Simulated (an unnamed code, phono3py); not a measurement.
# NaCl (Fm-3m): thermal conductivity with phono3py, part 3 of 5

Aim: with force constants in hand, see how mesh, solver, isotopes and boundaries change the conductivity of NaCl.

What experiment has found for this phase:
- thermal conductivity 7.1 W/m/K near room temperature (given in “Combining the AFLOW GIBBS and Elastic Libraries to efficiently and robustly screen thermo-mechanical properties of solids”, 2017, arXiv:1611.05714)
- thermal conductivity 7.1 W/m/K near room temperature (given in “Predicting the lattice thermal conductivity of solids by solving the Boltzmann transport equation: AFLOW - AAPL an automated, accurate and efficient framework”, 2017, arXiv:1611.05481)

phono3py 4.10.0; DFT LDA, scalar-relativistic, plane waves, PAW; phono3py on the unnamed code's force constants.

So far, κ at 300 K (W/m/K): step 2 (relaxation-time solution) 9.16; step 9 (q-mesh of the transport sums 17×17×17) 9.11; step 10 (q-mesh of the transport sums 23×23×23) 9.12; step 12 (boundary mean free path 0.1 micrometre) 7.54; step 13 (boundary mean free path 0.3 micrometre) 8.37.

The database entry behind the starting cell differs from later determinations by our own check (an axis about 0.4 % short against later determinations), so it need not match the best structure at ambient conditions.

### Step 14. Direct solution of the linearised equation, third order supercell 3×3×3, supercell 6×6×6

Solving the linearised equation directly keeps the heat that normal processes pass on between modes; it is dearer, so the mesh may be smaller.

The input, phono3py.yaml:

```yaml
phono3py:
  version: "4.10.0"
  frequency_unit_conversion_factor: 15.633302
  symmetry_tolerance: 1.00000e-05

physical_unit:
  atomic_mass: "AMU"
  length: "angstrom"

space_group:
  type: "Fm-3m"
  number: 225
  Hall_symbol: "-F 4 2 3"

primitive_matrix:
- [  1.000000000000000,  0.000000000000000,  0.000000000000000 ]
- [  0.000000000000000,  1.000000000000000,  0.000000000000000 ]
- [  0.000000000000000,  0.000000000000000,  1.000000000000000 ]

supercell_matrix:
- [   3,   0,   0 ]
- [   0,   3,   0 ]
- [   0,   0,   3 ]

# [primitive_cell block left out]
unit_cell:
  lattice:
  - [     0.000000000000000,     2.732195184000000,     2.732195184000000 ] # a
  - [     2.732195184000000,     0.000000000000000,     2.732195184000000 ] # b
  - [     2.732195184000000,     2.732195184000000,     0.000000000000000 ] # c
  points:
  - symbol: Na # 1
    coordinates: [  0.000000000000000,  0.000000000000000,  0.000000000000000 ]
    mass: 22.989769
    reduced_to: 1
  - symbol: Cl # 2
    coordinates: [  0.500000000000000,  0.500000000000000,  0.500000000000000 ]
    mass: 35.450000
    reduced_to: 2

# [supercell block left out]
phonon_supercell_matrix:
- [   6,   0,   0 ]
- [   0,   6,   0 ]
- [   0,   0,   6 ]

# [phonon_primitive_cell block left out]
# [phonon_supercell block left out]
nac:
  born_effective_charge:
  - # 1 (Na)
    - [  1.071734478313950,  0.000000000000000,  0.000000000000000 ]
    - [  0.000000000000000,  1.071734478313950,  0.000000000000000 ]
    - [  0.000000000000000,  0.000000000000000,  1.071734478313950 ]
  - # 2 (Cl)
    - [ -1.071734478313950,  0.000000000000000,  0.000000000000000 ]
    - [  0.000000000000000, -1.071734478313950,  0.000000000000000 ]
    - [  0.000000000000000,  0.000000000000000, -1.071734478313950 ]
  dielectric_constant:
    - [  2.667228627489621,  0.000000000000000,  0.000000000000000 ]
    - [  0.000000000000000,  2.667228627489621,  0.000000000000000 ]
    - [  0.000000000000000,  0.000000000000000,  2.667228627489621 ]
  unit_conversion_factor: 14.399645
```

The run is started by

```sh
phono3py phono3py.yaml --mesh 19 19 19 --lbte --isotope --ts 100 300 600
```

What it wrote:

```text
[banner, memory and clock lines left out]
Rust backend (phonors) using rayon (8 threads).
Running in phono3py.load mode.
Spglib version 2.8.0
----------------------------- General settings -----------------------------
Run mode: conductivity-LBTE
HDF5 data compression filter: gzip
Crystal structure was read from "phono3py.yaml".
Supercell (dim): [3 3 3]
Phonon supercell (dim-fc2): [6 6 6]
Primitive matrix:
  [1. 0. 0.]
  [0. 1. 0.]
  [0. 0. 1.]
Spacegroup: Fm-3m (225)
Use -v option to watch primitive cell, unit cell, and supercell structures.
NAC parameters were read from "phono3py.yaml".
fc3 was read from "fc3.hdf5".
fc2 was read from "fc2.hdf5".
----------------------------- Force constants ------------------------------
Max drift of fc3: 0.00000000 (zzz) 0.00000000 (zzz) 0.00000000 (zzz)
Max drift of fc2: 0.00000000 (xx) 0.00000000 (xx)
--------------------------- Calculation settings ---------------------------
Non-analytical term correction (NAC): True
NAC unit conversion factor:  14.39964
BZ integration: Tetrahedron-method
Temperatures: 100.0  300.0  600.0
Cutoff frequency: 0.01
Mesh sampling: [ 19 19 19 ]
Generating grid system ... [ 19 19 19 ]
fc3-r2q-transformation over three atoms: True
--------------------------- Phonon calculations ----------------------------
  PRB 50, 13035(R) (1994), PRB 55, 10355 (1997)
  G-cutoff distance: 1.21, Number of G-points: 307, Lambda: 0.21
Running harmonic phonon calculations...
------------------- Lattice thermal conductivity (LBTE) -------------------
Running heat capacity calculations...
Running velocity calculations...
Running isotope scattering calculations with tetrahedron method...
======================= Grid point 0 (1/220) =======================
q-point: ( 0.00  0.00  0.00)
Boundary mean free path (millimeter): 1000.000
Mass variance parameters: 0.00e+00 5.83e-04
Number of triplets: 220
Frequency     group velocity (x, y, z)     |gv|
  -0.000   (   0.000    0.000    0.000)    0.000
  -0.000   (   0.000    0.000    0.000)    0.000
  -0.000   (   0.000    0.000    0.000)    0.000
   5.645   (   0.000    0.000    0.000)    0.000
   5.645   (   0.000    0.000    0.000)    0.000
   5.645   (   0.000    0.000    0.000)    0.000
======================= Grid point 1 (2/220) =======================
q-point: ( 0.05  0.00  0.00)
Boundary mean free path (millimeter): 1000.000
Mass variance parameters: 0.00e+00 5.83e-04
Number of triplets: 670
Frequency     group velocity (x, y, z)     |gv|
   0.521   ( -17.960   17.960   17.960)   31.108
   0.521   ( -17.960   17.960   17.960)   31.108
   0.758   ( -26.103   26.103   26.103)   45.212
   5.630   (   1.036   -1.036   -1.036)    1.794
   5.630   (   1.036   -1.036   -1.036)    1.794
   8.066   (   1.215   -1.215   -1.215)    2.104
[217 grid points left out]
======================= Grid point 1647 (220/220) =======================
q-point: (-0.26  0.47  0.21)
Boundary mean free path (millimeter): 1000.000
Mass variance parameters: 0.00e+00 5.83e-04
Number of triplets: 1810
Frequency     group velocity (x, y, z)     |gv|
   3.406   (  -3.579   13.709   -0.000)   14.169
   3.507   (   1.395  -12.486    0.000)   12.564
   4.417   (  -2.293    9.247   -0.000)    9.527
   5.135   (  -0.617   -6.753    0.000)    6.781
   6.084   (   2.338    2.874   -0.000)    3.705
   6.122   (   0.468   -3.021    0.000)    3.057
=================== End of collection of collisions ===================
- Collision matrix shape (1, 3, 220, 6, 3, 220, 6, 3)
- Averaging collision matrix elements by phonon degeneracy [0.133s]
- Making collision matrix symmetric (Rust) [0.019s]
Diagonalize by scipy.linalg.lapack.dsyev sum=4.1e+01 d=-7.1e-15 [114.685s]
Pinv by ignoring 1026/3960 dims under abs(eig)<1.0e-08 (np.dot) [0.015s]
----------- Thermal conductivity (W/m-k) with tetrahedron method -----------
#  T(K)        xx         yy         zz         yz         xz         xy
  100.0      31.145     31.145     31.145     -0.000     -0.000      0.000
  (RTA)      26.482     26.482     26.482     -0.000     -0.000      0.000
Diagonalize by scipy.linalg.lapack.dsyev sum=1.1e+02 d=0.0e+00 [117.966s]
Pinv by ignoring 1026/3960 dims under abs(eig)<1.0e-08 (np.dot) [0.017s]
#  T(K)        xx         yy         zz         yz         xz         xy
  300.0      10.998     10.998     10.998     -0.000     -0.000      0.000
  (RTA)       9.158      9.158      9.158     -0.000     -0.000      0.000
Diagonalize by scipy.linalg.lapack.dsyev sum=2.2e+02 d=-5.7e-14 [116.303s]
Pinv by ignoring 1026/3960 dims under abs(eig)<1.0e-08 (np.dot) [0.015s]
#  T(K)        xx         yy         zz         yz         xz         xy
  600.0       5.635      5.635      5.635     -0.000     -0.000      0.000
  (RTA)       4.665      4.665      4.665     -0.000     -0.000      0.000
Thermal conductivity related properties were written into
"kappa-m191919.hdf5".
Eigenvalues of collision matrix were written into "coleigs-m191919.hdf5"
Summary of calculation was written in "phono3py.yaml".
```

Run time: 6.7 min. Hardware: 8 threads of Arm Neoverse N1, shared host; peak memory 0.52 GiB; 11 min of CPU time.

This step gave:

- κ at 300 K: 11 W/m/K
- κ xx, yy, zz at 300 K: 11, 11, 11 W/m/K

W/m/K. Kappa, by row:

| T (K) | xx | yy | zz | yz | xz | xy | RTA mean |
| --- | --- | --- | --- | --- | --- | --- | --- |
| 100 | 31.15 | 31.15 | 31.15 | 0 | 0 | 0 | 26.48 |
| 300 | 11 | 11 | 11 | 0 | 0 | 0 | 9.158 |
| 600 | 5.635 | 5.635 | 5.635 | 0 | 0 | 0 | 4.665 |

κ at 300 K goes from 9.16 in the base run to 11 W/(m K).

### Step 15. Adding coherences, third order supercell 3×3×3, supercell 6×6×6

Close branches can carry heat by tunnelling between them, which the particle picture leaves out.

phono3py.yaml is that of step 14.

The run is started by

```sh
phono3py phono3py.yaml --mesh 19 19 19 --br --isotope --tt smm19 --ts 100 150 200 300 400 500 600 800
```

What it wrote:

```text
[banner, memory and clock lines left out]
Rust backend (phonors) using rayon (8 threads).
Running in phono3py.load mode.
Spglib version 2.8.0
----------------------------- General settings -----------------------------
Run mode: conductivity-RTA
HDF5 data compression filter: gzip
Crystal structure was read from "phono3py.yaml".
Supercell (dim): [3 3 3]
Phonon supercell (dim-fc2): [6 6 6]
Primitive matrix:
  [1. 0. 0.]
  [0. 1. 0.]
  [0. 0. 1.]
Spacegroup: Fm-3m (225)
Use -v option to watch primitive cell, unit cell, and supercell structures.
NAC parameters were read from "phono3py.yaml".
fc3 was read from "fc3.hdf5".
fc2 was read from "fc2.hdf5".
----------------------------- Force constants ------------------------------
Max drift of fc3: 0.00000000 (zzz) 0.00000000 (zzz) 0.00000000 (zzz)
Max drift of fc2: 0.00000000 (xx) 0.00000000 (xx)
--------------------------- Calculation settings ---------------------------
Non-analytical term correction (NAC): True
NAC unit conversion factor:  14.39964
BZ integration: Tetrahedron-method
Temperature:  100.0  150.0  200.0  300.0  400.0 ... 800.0
Cutoff frequency: 0.01
Mesh sampling: [ 19 19 19 ]
Generating grid system ... [ 19 19 19 ]
fc3-r2q-transformation over three atoms: True
Optional transport type: SMM19
--------------------------- Phonon calculations ----------------------------
  PRB 50, 13035(R) (1994), PRB 55, 10355 (1997)
  G-cutoff distance: 1.21, Number of G-points: 307, Lambda: 0.21
Running harmonic phonon calculations...
-------------------- Lattice thermal conductivity (RTA) --------------------
Running heat capacity calculations...
Running velocity calculations...
Running isotope scattering calculations with tetrahedron method...
======================= Grid point 0 (1/220) =======================
q-point: ( 0.00  0.00  0.00)
Boundary mean free path (millimeter): 1000.000
Mass variance parameters: 0.00e+00 5.83e-04
Number of triplets: 220
Frequency     group velocity (x, y, z)     |gv|
  -0.000   (   0.000    0.000    0.000)    0.000
  -0.000   (   0.000    0.000    0.000)    0.000
  -0.000   (   0.000    0.000    0.000)    0.000
   5.645   (   0.000    0.000    0.000)    0.000
   5.645   (   0.000    0.000    0.000)    0.000
   5.645   (   0.000    0.000    0.000)    0.000
======================= Grid point 1 (2/220) =======================
q-point: ( 0.05  0.00  0.00)
Boundary mean free path (millimeter): 1000.000
Mass variance parameters: 0.00e+00 5.83e-04
Number of triplets: 670
Frequency     group velocity (x, y, z)     |gv|
   0.521   ( -17.960   17.960   17.960)   31.108
   0.521   ( -17.960   17.960   17.960)   31.108
   0.758   ( -26.103   26.103   26.103)   45.212
   5.630   (   1.036   -1.036   -1.036)    1.794
   5.630   (   1.036   -1.036   -1.036)    1.794
   8.066   (   1.215   -1.215   -1.215)    2.104
[217 grid points left out]
======================= Grid point 1647 (220/220) =======================
q-point: (-0.26  0.47  0.21)
Boundary mean free path (millimeter): 1000.000
Mass variance parameters: 0.00e+00 5.83e-04
Number of triplets: 1810
Frequency     group velocity (x, y, z)     |gv|
   3.406   (  -3.579   13.709   -0.000)   14.169
   3.507   (   1.395  -12.486    0.000)   12.564
   4.417   (  -2.293    9.247   -0.000)    9.527
   5.135   (  -0.617   -6.753    0.000)    6.781
   6.084   (   2.338    2.874   -0.000)    3.705
   6.122   (   0.468   -3.021    0.000)    3.057
=================== End of collection of collisions ===================
----------- Thermal conductivity (W/m-k) with tetrahedron method -----------
#          T(K)        xx         yy         zz         yz         xz         xy
K_intra   100.0      26.482     26.482     26.482     -0.000     -0.000      0.000
K_intra   150.0      17.822     17.822     17.822     -0.000     -0.000      0.000
K_intra   200.0      13.525     13.525     13.525     -0.000     -0.000      0.000
K_intra   300.0       9.158      9.158      9.158     -0.000     -0.000      0.000
K_intra   400.0       6.930      6.930      6.930     -0.000     -0.000      0.000
K_intra   500.0       5.576      5.576      5.576     -0.000     -0.000      0.000
K_intra   600.0       4.665      4.665      4.665     -0.000     -0.000      0.000
K_intra   800.0       3.516      3.516      3.516     -0.000     -0.000      0.000

K_inter   100.0       0.070      0.070      0.070      0.000      0.000      0.000
K_inter   150.0       0.084      0.084      0.084     -0.000      0.000      0.000
K_inter   200.0       0.100      0.100      0.100     -0.000      0.000      0.000
K_inter   300.0       0.127      0.127      0.127     -0.000      0.000      0.000
K_inter   400.0       0.150      0.150      0.150     -0.000      0.000      0.000
K_inter   500.0       0.168      0.168      0.168     -0.000      0.000      0.000
K_inter   600.0       0.183      0.183      0.183     -0.000      0.000      0.000
K_inter   800.0       0.207      0.207      0.207     -0.000      0.000      0.000

K_TOT     100.0      26.553     26.553     26.553     -0.000     -0.000      0.000
K_TOT     150.0      17.906     17.906     17.906     -0.000     -0.000      0.000
K_TOT     200.0      13.625     13.625     13.625     -0.000     -0.000      0.000
K_TOT     300.0       9.285      9.285      9.285     -0.000     -0.000      0.000
K_TOT     400.0       7.080      7.080      7.080     -0.000     -0.000      0.000
K_TOT     500.0       5.744      5.744      5.744     -0.000     -0.000      0.000
K_TOT     600.0       4.848      4.848      4.848     -0.000     -0.000      0.000
K_TOT     800.0       3.724      3.724      3.724     -0.000     -0.000      0.000

Thermal conductivity related properties were written into
"kappa-m191919.hdf5".
Summary of calculation was written in "phono3py.yaml".
```

Run time: 45 s. Hardware: 8 threads; peak memory 0.25 GiB; 5 min of CPU time.

This step gave:

| Quantity | Value |
| --- | --- |
| κ at 300 K | 9.285 W/m/K |
| κ xx, yy, zz at 300 K | 9.285, 9.285, 9.285 W/m/K |

W/m/K. Kappa, by row:

| T (K) | xx | yy | zz | yz | xz | xy | intra mean | inter mean |
| --- | --- | --- | --- | --- | --- | --- | --- | --- |
| 100 | 26.55 | 26.55 | 26.55 | 0 | 0 | 0 | 26.48 | 0.07044 |
| 150 | 17.91 | 17.91 | 17.91 | 0 | 0 | 0 | 17.82 | 0.0841 |
| 200 | 13.62 | 13.62 | 13.62 | 0 | 0 | 0 | 13.53 | 0.09986 |
| 300 | 9.285 | 9.285 | 9.285 | 0 | 0 | 0 | 9.158 | 0.1273 |
| 400 | 7.08 | 7.08 | 7.08 | 0 | 0 | 0 | 6.93 | 0.1495 |
| 500 | 5.744 | 5.744 | 5.744 | 0 | 0 | 0 | 5.576 | 0.1678 |
| 600 | 4.848 | 4.848 | 4.848 | 0 | 0 | 0 | 4.665 | 0.1831 |
| 800 | 3.724 | 3.724 | 3.724 | 0 | 0 | 0 | 3.516 | 0.2071 |

κ at 300 K goes from 9.16 in the base run to 9.29 W/(m K).

### Step 16. Gaussian smearing, third order supercell 3×3×3, supercell 6×6×6

A Gaussian replaces the tetrahedron method for energy conservation; its width must match the mesh.

phono3py.yaml is that of step 15.

The run is started by

```sh
phono3py phono3py.yaml --mesh 19 19 19 --br --isotope --sigma 0.05 --ts 100 300 600
```

What it wrote:

```text
[banner, memory and clock lines left out]
Rust backend (phonors) using rayon (8 threads).
Running in phono3py.load mode.
Spglib version 2.8.0
----------------------------- General settings -----------------------------
Run mode: conductivity-RTA
HDF5 data compression filter: gzip
Crystal structure was read from "phono3py.yaml".
Supercell (dim): [3 3 3]
Phonon supercell (dim-fc2): [6 6 6]
Primitive matrix:
  [1. 0. 0.]
  [0. 1. 0.]
  [0. 0. 1.]
Spacegroup: Fm-3m (225)
Use -v option to watch primitive cell, unit cell, and supercell structures.
NAC parameters were read from "phono3py.yaml".
fc3 was read from "fc3.hdf5".
fc2 was read from "fc2.hdf5".
----------------------------- Force constants ------------------------------
Max drift of fc3: 0.00000000 (zzz) 0.00000000 (zzz) 0.00000000 (zzz)
Max drift of fc2: 0.00000000 (xx) 0.00000000 (xx)
--------------------------- Calculation settings ---------------------------
Non-analytical term correction (NAC): True
NAC unit conversion factor:  14.39964
BZ integration: Smearing=0.05
Temperature:  100.0  300.0  600.0
Cutoff frequency: 0.01
Mesh sampling: [ 19 19 19 ]
Generating grid system ... [ 19 19 19 ]
fc3-r2q-transformation over three atoms: True
--------------------------- Phonon calculations ----------------------------
  PRB 50, 13035(R) (1994), PRB 55, 10355 (1997)
  G-cutoff distance: 1.21, Number of G-points: 307, Lambda: 0.21
Running harmonic phonon calculations...
-------------------- Lattice thermal conductivity (RTA) --------------------
Running heat capacity calculations...
Running velocity calculations...
Running isotope scattering calculations sigma=0.05...
======================= Grid point 0 (1/220) =======================
q-point: ( 0.00  0.00  0.00)
Boundary mean free path (millimeter): 1000.000
Mass variance parameters: 0.00e+00 5.83e-04
Number of triplets: 220
Frequency     group velocity (x, y, z)     |gv|
  -0.000   (   0.000    0.000    0.000)    0.000
  -0.000   (   0.000    0.000    0.000)    0.000
  -0.000   (   0.000    0.000    0.000)    0.000
   5.645   (   0.000    0.000    0.000)    0.000
   5.645   (   0.000    0.000    0.000)    0.000
   5.645   (   0.000    0.000    0.000)    0.000
======================= Grid point 1 (2/220) =======================
q-point: ( 0.05  0.00  0.00)
Boundary mean free path (millimeter): 1000.000
Mass variance parameters: 0.00e+00 5.83e-04
Number of triplets: 670
Frequency     group velocity (x, y, z)     |gv|
   0.521   ( -17.960   17.960   17.960)   31.108
   0.521   ( -17.960   17.960   17.960)   31.108
   0.758   ( -26.103   26.103   26.103)   45.212
   5.630   (   1.036   -1.036   -1.036)    1.794
   5.630   (   1.036   -1.036   -1.036)    1.794
   8.066   (   1.215   -1.215   -1.215)    2.104
[217 grid points left out]
======================= Grid point 1647 (220/220) =======================
q-point: (-0.26  0.47  0.21)
Boundary mean free path (millimeter): 1000.000
Mass variance parameters: 0.00e+00 5.83e-04
Number of triplets: 1810
Frequency     group velocity (x, y, z)     |gv|
   3.406   (  -3.579   13.709   -0.000)   14.169
   3.507   (   1.395  -12.486    0.000)   12.564
   4.417   (  -2.293    9.247   -0.000)    9.527
   5.135   (  -0.617   -6.753    0.000)    6.781
   6.084   (   2.338    2.874   -0.000)    3.705
   6.122   (   0.468   -3.021    0.000)    3.057
=================== End of collection of collisions ===================
----------- Thermal conductivity (W/m-k) for sigma=0.05 -----------
#  T(K)        xx         yy         zz         yz         xz         xy
  100.0      26.506     26.506     26.506     -0.000     -0.000      0.000
  300.0       9.208      9.208      9.208     -0.000     -0.000      0.000
  600.0       4.694      4.694      4.694     -0.000     -0.000      0.000

Thermal conductivity related properties and sigma 0.05
were written into "kappa-m191919-s0.05.hdf5".
Summary of calculation was written in "phono3py.yaml".
```

It took 40 s on 8 threads; peak memory 0.25 GiB.

This step gave:

* κ at 300 K: 9.208 W/m/K
* κ xx, yy, zz at 300 K: 9.208, 9.208, 9.208 W/m/K

W/m/K. Kappa, by row:

| T (K) | xx | yy | zz | yz | xz | xy |
| --- | --- | --- | --- | --- | --- | --- |
| 100 | 26.51 | 26.51 | 26.51 | 0 | 0 | 0 |
| 300 | 9.208 | 9.208 | 9.208 | 0 | 0 | 0 |
| 600 | 4.694 | 4.694 | 4.694 | 0 | 0 | 0 |

With a width of 0.05 THz κ at 300 K is 9.21 W/(m K), +0.5 % from the tetrahedron value.

### Step 17. Gaussian smearing, third order supercell 3×3×3, supercell 6×6×6 (run 2)

A Gaussian replaces the tetrahedron method for energy conservation; its width must match the mesh.

phono3py.yaml is that of step 16.

The run is started by

```sh
phono3py phono3py.yaml --mesh 19 19 19 --br --isotope --sigma 0.2 --ts 100 300 600
```

What it wrote:

```text
[banner, memory and clock lines left out]
Rust backend (phonors) using rayon (8 threads).
Running in phono3py.load mode.
Spglib version 2.8.0
----------------------------- General settings -----------------------------
Run mode: conductivity-RTA
HDF5 data compression filter: gzip
Crystal structure was read from "phono3py.yaml".
Supercell (dim): [3 3 3]
Phonon supercell (dim-fc2): [6 6 6]
Primitive matrix:
  [1. 0. 0.]
  [0. 1. 0.]
  [0. 0. 1.]
Spacegroup: Fm-3m (225)
Use -v option to watch primitive cell, unit cell, and supercell structures.
[...]
6.084   (   2.338    2.874   -0.000)    3.705
   6.122   (   0.468   -3.021    0.000)    3.057
=================== End of collection of collisions ===================
----------- Thermal conductivity (W/m-k) for sigma=0.2 -----------
#  T(K)        xx         yy         zz         yz         xz         xy
  100.0      25.519     25.519     25.519     -0.000     -0.000      0.000
  300.0       8.852      8.852      8.852     -0.000     -0.000      0.000
  600.0       4.508      4.508      4.508     -0.000     -0.000      0.000

Thermal conductivity related properties and sigma 0.2
were written into "kappa-m191919-s0.2.hdf5".
Summary of calculation was written in "phono3py.yaml".
```

The job ended after 40 s (8 threads; peak memory 0.25 GiB).

Numbers from this step:

```yaml
kappa_at_300_k: 8.852 W/m/K
kappa_xx_yy_zz_at_300_k: 8.852, 8.852, 8.852 W/m/K
```

With a width of 0.2 THz κ at 300 K is 8.85 W/(m K), -3.3 % from the tetrahedron value.

Between step 16 and this run (sigma 0.2 THz) the value for the κ at 300 K moves from 9.21 W/m/K to 8.85 W/m/K (-4 %).

(Continued in part 4 of 5.)

[Logs are printed without paths, hosts, clocks, repeated set-up lines and the standing remarks that a program may print on its own settings, such as how far it seeks lower states.]

[Hosts, paths, dates, database ids (printed as entryN), source tags and the programs' standing remarks are cut or masked in the printed files.]

[A step with changed settings may run another functional than the one named; its input shows which.]

[Pressures of single members of a volume series are the stress at the run's cutoff; with an incomplete basis they can lie off −dE/dV of the same runs, and they are not shown converged.]
